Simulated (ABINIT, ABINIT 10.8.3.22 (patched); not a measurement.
# How the form of the self-energy moves the gap of BaTe (Fm-3m)

How much does the gap of BaTe (Fm-3m) depend on the approximation to the self-energy?

Main program and level: ABINIT 10.8.3.22 (patched build); LDA and many-body steps on it, plane waves.

The database entry behind the starting cell differs from later determinations by our own check (about 0.2 % short), so it need not match the best structure at ambient conditions.

### Step 1. Starting point

The structure is cubic, space group Fm-3m (No. 225). Conventional cell: a = 6.986 Å, b = 6.986 Å, c = 6.986 Å, α = 90.00°, β = 90.00°, γ = 90.00°. Ba has 6 Te at 3.49 Å nearest. Te has 6 Ba at 3.49 Å nearest. Farther neighbours and most contacts between anions are not listed.

The cell and positions come from the Crystallography Open Database and are kept as given unless a step says otherwise. Spin-orbit coupling is left out unless a step names it.

### Step 2. Empty states on the mesh, 2×2×2 mesh, 83 bands

This step: ABINIT 10.8.3.22 (patched build); DFT, LDA, plane waves, norm-conserving pseudopotentials.

The sums over transitions need many empty states on a uniform mesh; this step solves for them.

Contents of run.abi:

```
acell 3*1.0 Angstrom
rprim 
  -0.000000000000 3.493000000000 3.493000000000
  3.493000000000 -0.000000000000 3.493000000000
  3.493000000000 3.493000000000 -0.000000000000
ntypat 2
znucl 56 52
natom 2
typat 1 2
xred 
  0.000000000000 0.000000000000 0.000000000000
  0.500000000000 0.500000000000 0.500000000000
pp_dirpath "pseudos"
pseudos "Ba.upf, Te.upf"
ecut 34
ngkpt 2 2 2
nshiftk 1
shiftk 0 0 0
kptopt 1
chksymbreak 0
iscf -2
irdden 1
istwfk *1
nband 83
nbdbuf 6
tolwfr 1e-09
nstep 60
prtvol 0
indata_prefix "in"
outdata_prefix "out"
tmpdata_prefix "tmp"
```

Launch:

```sh
$ abinit run.abi > log
```

Numbers of over 12 decimals in the logs are rounded to 6 here.

The log of the run:

```text
.Version 10.8.3.22 of ABINIT. v10.8.2 released Aug 2026.

 Symmetries : space group Fm -3 m (#225); Bravais cF (face-center cubic)
[... echo of the input left out ...]
== DATASET  1 ==================================================================
-   mpi_nproc: 1, omp_nthreads: -1 (-1 if OMP is not activated)

--- !DatasetInfo
iteration_state: {dtset: 1, }
dimensions: {natom: 2, nkpt: 3, mband: 83, nsppol: 1, nspinor: 1, nspden: 1, mpw: 5577, }
cutoff_energies: {ecut:  34.0, pawecutdg:  -1.0, }
[...]
1.42674    1.42674    1.42674    1.49439    1.49439    1.64038    1.64038    1.64038
   1.70760    1.76450    1.76744    1.76744    1.76744    1.77354    1.77354    1.77354
   1.79002    1.79002    1.79002
 prteigrs : prtvol=0 or 1, do not print more k-points.

== END DATASET(S) ==============================================================
================================================================================

 -outvars: echo values of variables after computation  --------
            nband          83
             nkpt           3
          spgroup         225
 [... the other variables as echoed above ...]

 Calculation completed.
```

Run time: 34 s. Hardware: 1 MPI rank of Arm Neoverse V2, shared host; peak memory 0.09 GiB.

This step gave:

```
gap                                                           : 1.423 eV
k of the valence top                                          : 0, 0, 0
k of the conduction bottom                                    : 0.5, 0.5, 0
least direct gap                                              : 1.800 eV
k points computed                                             : 3
lowest point of the top converged band, above the valence top : 41.77 eV
```

On this mesh the gap is 1.423 eV.

The density comes from a self-consistent run that is not shown.

### Step 3. Screening, 2×2×2 mesh, 77 bands, screening to 122.5 eV

The RPA dielectric matrix is built and inverted for each q.

This step: RPA screening on LDA, plane waves, norm-conserving pseudopotentials.

run.abi: that of step 2 with these lines changed.

```diff
@@ -20,10 +20,11 @@
 chksymbreak 0
-iscf -2
-irdden 1
 istwfk *1
-nband 83
-nbdbuf 6
-tolwfr 1e-09
-nstep 60
-prtvol 0
+occopt 1
+irdwfk 1
+optdriver 3
+nband 77
+ecuteps 4.5
+inclvkb 2
+awtr 1
+symchi 1
 indata_prefix "in"
```

Launch:

```sh
$ abinit run.abi > log
```

The log of the run:

```text
.Version 10.8.3.22 of ABINIT. v10.8.2 released Aug 2026.

 Symmetries : space group Fm -3 m (#225); Bravais cF (face-center cubic)
[... echo of the input left out ...]
== DATASET  1 ==================================================================
-   mpi_nproc: 1, omp_nthreads: -1 (-1 if OMP is not activated)

--- !DatasetInfo
iteration_state: {dtset: 1, }
dimensions: {natom: 2, nkpt: 3, mband: 77, nsppol: 1, nspinor: 1, nspden: 1, mpw: 5577, }
cutoff_energies: {ecut:  34.0, pawecutdg:  -1.0, }
electrons: {nelect:   2.60000000E+01, charge:   0.00000000E+00, occopt:   1.00000000E+00, tsmear:   1.00000000E-02, }

 SCREENING: Calculation of the susceptibility and dielectric matrices

 Based on a program developped by R.W. Godby, V. Olevano, G. Onida, and L. Reining.
 Incorporated in ABINIT by V. Olevano, G.-M. Rignanese, and M. Torrent.
.Using double precision arithmetic ; gwpc =  8

[... cell and pseudopotentials left out ...]
--------------------------------------------------------------------------------

 ==== K-mesh for the wavefunctions ====
 Number of points in the irreducible wedge :     3
[... list of points left out ...]
 Together with 48 symmetry operations and time-reversal symmetry
 yields     8 points in the full Brillouin Zone.

 ==== Q-mesh for the screening function ====
 Number of points in the irreducible wedge :     3
[... list of points left out ...]
 Together with 48 symmetry operations and time-reversal symmetry
 yields     8 points in the full Brillouin Zone.

 setmesh: FFT mesh size selected  =    36x   36x   36
          total number of points  =        46656

 vcoul_init : cutoff-mode = AUXILIARY_FUNCTION
 q-points for optical limit:   1
     1)      0.000010    0.000020    0.000030

- screening: taking advantage of time-reversal symmetry
- Maximum band index for partially occupied states nbvw = 13
- Remaining bands to be divided among processors   nbcw = 64
- Number of bands treated by each node ~64

 Number of electrons calculated from density =   26.0000; Expected =   26.0000
 average of density, n =  0.045201
 r_s =    1.7415
 omega_plasma =   20.5084 [eV]

 calculating chi0 at frequencies [eV] :
  1    0.000000E+00    0.000000E+00
  2    0.000000E+00    2.050837E+01

--------------------------------------------------------------------------------
  q-point number  1        q = ( 0.000000, 0.000000, 0.000000) [r.l.u.]
--------------------------------------------------------------------------------
[... chi0 elements left out ...]
 For q-point:  0.000010 0.000020 0.000030
  dielectric constant =  12.9492
  dielectric constant without local fields =  15.6053

  Average fulfillment of the sum rule on Im[epsilon] for q-point    1 :     62.11  [%]
[... wings left out ...]
  q-point number  2        q = ( 0.500000, 0.000000, 0.000000) [r.l.u.]
--------------------------------------------------------------------------------
[... chi0 elements left out ...]
  Average fulfillment of the sum rule on Im[epsilon] for q-point    2 :     70.82  [%]

 [... 1 further q-points ...]
```

Run time: 11 s. Hardware: 1 MPI rank; peak memory 0.27 GiB.

This step gave:

```
ε∞ with local fields, on this mesh, along the program's q direction : 12.95
the same without local fields                                       : 15.61
plasma frequency                                                    : 20.51 eV
plane waves in the screening matrix                                 : 259
```

Local fields lower ε∞ by 17 %. On a Γ-centred mesh this coarse the value itself is usually too large, while a short band sum pulls it down.

### Step 4. G0W0, Godby-Needs plasmon pole

The self-energy is evaluated for the states that the input lists, and the levels follow from it, in one-shot runs by the linearised quasiparticle equation.

This step: G0W0 on LDA, plane waves, norm-conserving pseudopotentials.

run.abi: that of step 3 with these lines changed.

```diff
@@ -23,8 +23,17 @@
 irdwfk 1
-optdriver 3
+optdriver 4
 nband 77
+gwcalctyp 0
+ecutsigx 34
+symsigma 1
+nkptgw 2
+kptgw 
+  0.0000000000 0.0000000000 0.0000000000
+  0.5000000000 0.5000000000 0.0000000000
+bdgw 
+  11 17
+  12 15
 ecuteps 4.5
-inclvkb 2
-awtr 1
-symchi 1
+irdscr 1
+ppmodel 1
 indata_prefix "in"
```

Launch:

```sh
$ abinit run.abi > log
```

The log of the run:

```text
.Version 10.8.3.22 of ABINIT. v10.8.2 released Aug 2026.

 Symmetries : space group Fm -3 m (#225); Bravais cF (face-center cubic)
[... echo of the input left out ...]
== DATASET  1 ==================================================================
-   mpi_nproc: 1, omp_nthreads: -1 (-1 if OMP is not activated)

--- !DatasetInfo
iteration_state: {dtset: 1, }
dimensions: {natom: 2, nkpt: 3, mband: 77, nsppol: 1, nspinor: 1, nspden: 1, mpw: 5577, }
cutoff_energies: {ecut:  34.0, pawecutdg:  -1.0, }
electrons: {nelect:   2.60000000E+01, charge:   0.00000000E+00, occopt:   1.00000000E+00, tsmear:   1.00000000E-02, }

 SIGMA: Calculation of the GW corrections

 Based on a program developped by R.W. Godby, V. Olevano, G. Onida, and L. Reining.
 Incorporated in ABINIT by V. Olevano, G.-M. Rignanese, and M. Torrent.
.Using double precision arithmetic ; gwpc =  8

[... cell and pseudopotentials left out ...]
--------------------------------------------------------------------------------

 ==== K-mesh for the wavefunctions ====
 Number of points in the irreducible wedge :     3
[... list of points left out ...]
 Together with 48 symmetry operations and time-reversal symmetry
 yields     8 points in the full Brillouin Zone.

 ==== Q-mesh for screening function ====
 Number of points in the irreducible wedge :     3
[... list of points left out ...]
 Together with 48 symmetry operations and time-reversal symmetry
 yields     8 points in the full Brillouin Zone.

 vcoul_init : cutoff-mode = AUXILIARY_FUNCTION
 q-points for optical limit:   1
     1)      0.000010    0.000020    0.000030
 setmesh: FFT mesh size selected  =    50x   50x   50
          total number of points  =       125000

 Number of electrons calculated from density =   26.0000; Expected =   26.0000
 average of density, n =  0.045201
 r_s =    1.7415
 omega_plasma =   20.5084 [eV]

 === KS Band Gaps ===
  >>>> For spin  1
   Minimum direct gap =   1.7997 [eV], located at k-point      :   0.5000  0.5000  0.0000
   Fundamental gap    =   1.4233 [eV], Top of valence bands at :   0.0000  0.0000  0.0000
                                       Bottom of conduction at :   0.5000  0.5000  0.0000
 SIGMA fundamental parameters:
 PLASMON POLE MODEL  1
 number of plane-waves for SigmaX                 5577
 number of plane-waves for SigmaC and W            259
 number of plane-waves for wavefunctions          5577
 number of bands                                    77
 number of independent spin polarizations            1
 number of spinorial components                      1
 number of k-points in IBZ                           3
 number of q-points in IBZ                           3
 number of symmetry operations                      48
 number of k-points in BZ                            8
 number of q-points in BZ                            8
 number of frequencies for dSigma/dE                 9
 frequency step for dSigma/dE [eV]                0.25
 number of omega for Sigma on real axis              0
 max omega for Sigma on real axis  [eV]           0.00
 zcut for avoiding poles [eV]                     0.10

 EPSILON^-1 parameters (SCR file):
 dimension of the eps^-1 matrix on file            259
 dimension of the eps^-1 matrix used               259
 number of plane-waves for wavefunctions          5577
 number of bands                                    77
 number of q-points in IBZ                           3
 number of frequencies                               2
 number of real frequencies                          1
 number of imag frequencies                          1

 matrix elements of self-energy operator (all in [eV])

 Perturbative Calculation

--- !SelfEnergy_ee
iteration_state: {dtset: 1, }
kpoint     : [   0.000,    0.000,    0.000, ]
spin       : 1
KS_gap     :    2.707
QP_gap     :    3.974
Delta_QP_KS:    1.267
data: !SigmaeeData |
     Band     E0 <VxcDFT>   SigX SigC(E0)      Z dSigC/dE  Sig(E)    E-E0       E
       11   3.431 -11.873 -14.606   2.059   0.796  -0.256 -12.409  -0.536   2.895
       12   3.431 -11.873 -14.606   2.059   0.796  -0.256 -12.409  -0.536   2.895
       13   3.431 -11.873 -14.606   2.059   0.796  -0.256 -12.409  -0.536   2.895
       14   6.138  -8.610  -4.184  -3.534   0.819  -0.221  -7.879   0.731   6.868
       15   6.284  -8.721  -4.018  -3.629   0.811  -0.233  -7.850   0.872   7.155
       16   6.284  -8.721  -4.018  -3.629   0.811  -0.233  -7.850   0.872   7.155
       17   6.284  -8.721  -4.018  -3.629   0.811  -0.233  -7.850   0.872   7.155

--- !SelfEnergy_ee
iteration_state: {dtset: 1, }
kpoint     : [   0.500,    0.500,    0.000, ]
spin       : 1
KS_gap     :    1.800
QP_gap     :    3.037
Delta_QP_KS:    1.238
data: !SigmaeeData |
     Band     E0 <VxcDFT>   SigX SigC(E0)      Z dSigC/dE  Sig(E)    E-E0       E
       12   3.054 -11.568 -14.271   2.029   0.796  -0.256 -12.105  -0.537   2.517
       13   3.054 -11.568 -14.271   2.029   0.796  -0.256 -12.105  -0.537   2.517
       14   4.854  -7.880  -3.625  -3.395   0.815  -0.227  -7.179   0.701   5.555
       15   7.876 -10.586  -5.526  -3.658   0.810  -0.235  -9.451   1.135   9.012

== END DATASET(S) ==============================================================
================================================================================

 -outvars: echo values of variables after computation  --------
           etotal      0.0000000000E+00
            nband          77
             nkpt           3
          spgroup         225
 [... the other variables as echoed above ...]

 Calculation completed.
```

The job ended after 11 s (1 MPI rank; peak memory 0.3 GiB).

Numbers from this step:

```
G0W0 gap on the points computed              : 2.660 eV
starting gap on the mesh                     : 1.423 eV
k of the valence top                         : 0, 0, 0
k of the conduction bottom                   : 0.5, 0.5, 0
Z at the valence top                         : 0.796
Z at the conduction bottom                   : 0.815
least direct G0W0 gap on the computed points : 3.038 eV
```

The gap on the mesh goes from 1.42 eV to 2.66 eV, a correction of +1.24 eV.

### Step 5. G0W0, Hybertsen-Louie plasmon pole

run.abi: that of step 4 with these lines changed.

```diff
@@ -37,3 +37,3 @@
 irdscr 1
-ppmodel 1
+ppmodel 2
 indata_prefix "in"
```

Launch:

```sh
$ abinit run.abi > log
```

The log of the run:

```text
.Version 10.8.3.22 of ABINIT. v10.8.2 released Aug 2026.

 Symmetries : space group Fm -3 m (#225); Bravais cF (face-center cubic)
[... echo of the input left out ...]
== DATASET  1 ==================================================================
-   mpi_nproc: 1, omp_nthreads: -1 (-1 if OMP is not activated)

--- !DatasetInfo
iteration_state: {dtset: 1, }
dimensions: {natom: 2, nkpt: 3, mband: 77, nsppol: 1, nspinor: 1, nspden: 1, mpw: 5577, }
cutoff_energies: {ecut:  34.0, pawecutdg:  -1.0, }
electrons: {nelect:   2.60000000E+01, charge:   0.00000000E+00, occopt:   1.00000000E+00, tsmear:   1.00000000E-02, }

 SIGMA: Calculation of the GW corrections

 Based on a program developped by R.W. Godby, V. Olevano, G. Onida, and L. Reining.
 Incorporated in ABINIT by V. Olevano, G.-M. Rignanese, and M. Torrent.
.Using double precision arithmetic ; gwpc =  8

[... cell and pseudopotentials left out ...]
--------------------------------------------------------------------------------

 ==== K-mesh for the wavefunctions ====
 Number of points in the irreducible wedge :     3
[... list of points left out ...]
 Together with 48 symmetry operations and time-reversal symmetry
 yields     8 points in the full Brillouin Zone.

 ==== Q-mesh for screening function ====
 Number of points in the irreducible wedge :     3
[... list of points left out ...]
 Together with 48 symmetry operations and time-reversal symmetry
 yields     8 points in the full Brillouin Zone.

 vcoul_init : cutoff-mode = AUXILIARY_FUNCTION
 q-points for optical limit:   1
     1)      0.000010    0.000020    0.000030
 setmesh: FFT mesh size selected  =    50x   50x   50
          total number of points  =       125000

 Number of electrons calculated from density =   26.0000; Expected =   26.0000
[...]
number of omega for Sigma on real axis              0
 max omega for Sigma on real axis  [eV]           0.00
 zcut for avoiding poles [eV]                     0.10

 EPSILON^-1 parameters (SCR file):
 dimension of the eps^-1 matrix on file            259
 dimension of the eps^-1 matrix used               259
 number of plane-waves for wavefunctions          5577
 number of bands                                    77
 number of q-points in IBZ                           3
 number of frequencies                               2
 number of real frequencies                          1
 number of imag frequencies                          1

 matrix elements of self-energy operator (all in [eV])

 Perturbative Calculation

--- !SelfEnergy_ee
iteration_state: {dtset: 1, }
kpoint     : [   0.000,    0.000,    0.000, ]
spin       : 1
KS_gap     :    2.707
QP_gap     :    3.930
Delta_QP_KS:    1.223
data: !SigmaeeData |
     Band     E0 <VxcDFT>   SigX SigC(E0)      Z dSigC/dE  Sig(E)    E-E0       E
       11   3.431 -11.873 -14.606   1.885   0.841  -0.189 -12.586  -0.713   2.718
       12   3.431 -11.873 -14.606   1.885   0.841  -0.189 -12.586  -0.713   2.718
       13   3.431 -11.873 -14.606   1.885   0.841  -0.189 -12.586  -0.713   2.718
[...]
--- !SelfEnergy_ee
iteration_state: {dtset: 1, }
kpoint     : [   0.500,    0.500,    0.000, ]
spin       : 1
KS_gap     :    1.800
QP_gap     :    3.056
Delta_QP_KS:    1.256
data: !SigmaeeData |
     Band     E0 <VxcDFT>   SigX SigC(E0)      Z dSigC/dE  Sig(E)    E-E0       E
[...]
14   4.854  -7.880  -3.625  -3.631   0.852  -0.174  -7.348   0.532   5.386
       15   7.876 -10.586  -5.526  -3.811   0.848  -0.180  -9.527   1.059   8.936

== END DATASET(S) ==============================================================
================================================================================

 -outvars: echo values of variables after computation  --------
           etotal      0.0000000000E+00
            nband          77
             nkpt           3
          spgroup         225
 [... the other variables as echoed above ...]

 Calculation completed.
```

It took 11 s on 1 MPI rank; peak memory 0.3 GiB.

Numbers from this step:

* G0W0 gap on the points computed: 2.668 eV
* starting gap on the mesh: 1.423 eV
* k of the valence top: 0, 0, 0
* k of the conduction bottom: 0.5, 0.5, 0
* Z at the valence top: 0.841
* Z at the conduction bottom: 0.852
* least direct G0W0 gap on the computed points: 3.056 eV

Against G0W0 in ABINIT (2×2×2 mesh, 77 bands, screening to 122.5 eV, Godby-Needs plasmon pole), the gap moves by +0.008 eV.

### Step 6. G0W0, von der Linden-Horsch plasmon pole

run.abi: that of step 5 with these lines changed.

```diff
@@ -37,3 +37,3 @@
 irdscr 1
-ppmodel 2
+ppmodel 3
 indata_prefix "in"
```

Launch:

```sh
$ abinit run.abi > log
```

The log of the run:

```text
.Version 10.8.3.22 of ABINIT. v10.8.2 released Aug 2026.

 Symmetries : space group Fm -3 m (#225); Bravais cF (face-center cubic)
[... echo of the input left out ...]
== DATASET  1 ==================================================================
-   mpi_nproc: 1, omp_nthreads: -1 (-1 if OMP is not activated)

--- !DatasetInfo
iteration_state: {dtset: 1, }
dimensions: {natom: 2, nkpt: 3, mband: 77, nsppol: 1, nspinor: 1, nspden: 1, mpw: 5577, }
cutoff_energies: {ecut:  34.0, pawecutdg:  -1.0, }
[...]
Band     E0 <VxcDFT>   SigX SigC(E0)      Z dSigC/dE  Sig(E)    E-E0       E
[...]
14   4.854  -7.880  -3.625  -3.732   0.863  -0.158  -7.428   0.451   5.305
       15   7.876 -10.586  -5.526  -3.859   0.854  -0.171  -9.560   1.026   8.902

== END DATASET(S) ==============================================================
================================================================================

 -outvars: echo values of variables after computation  --------
           etotal      0.0000000000E+00
            nband          77
             nkpt           3
          spgroup         225
 [... the other variables as echoed above ...]

 Calculation completed.
```

Wall time 6.3 s (1 MPI rank); peak memory 0.3 GiB.

This step gave:

```yaml
g0w0_gap_on_the_points_computed: 2.707 eV
starting_gap_on_the_mesh: 1.423 eV
k_of_the_valence_top: 0, 0, 0
k_of_the_conduction_bottom: 0.5, 0.5, 0
least_direct_g0w0_gap_on_the_computed_points: 3.102 eV
```

Against G0W0 in ABINIT (2×2×2 mesh, 77 bands, screening to 122.5 eV, Godby-Needs plasmon pole), the gap moves by +0.047 eV.

(Part 1 of 3 ends here.)

[Paths, hosts, dates, memory and timing lines, banners, echoed tables and standing remarks are left out of the program output.]

[Logs are printed without paths, hosts, clocks, repeated set-up lines and the standing remarks that a program may print on its own settings, such as how far it seeks lower states.]

[Runs of the session that timed out or met a known fault of the program may be left out.]

[Hosts, paths, dates, database ids (printed as entryN), source tags and the programs' standing remarks are cut or masked in the printed files.]

[G0W0 gaps are taken among the corrected bands and points alone; a level outside them can change the order at an edge.]

[Where the unnamed code stands beside ABINIT at settings called matched, ABINIT's density can come from a denser mesh and the files from another edition; pairs whose starting gaps differed by over 0.03 eV were left out, so agreement reads better than it is.]
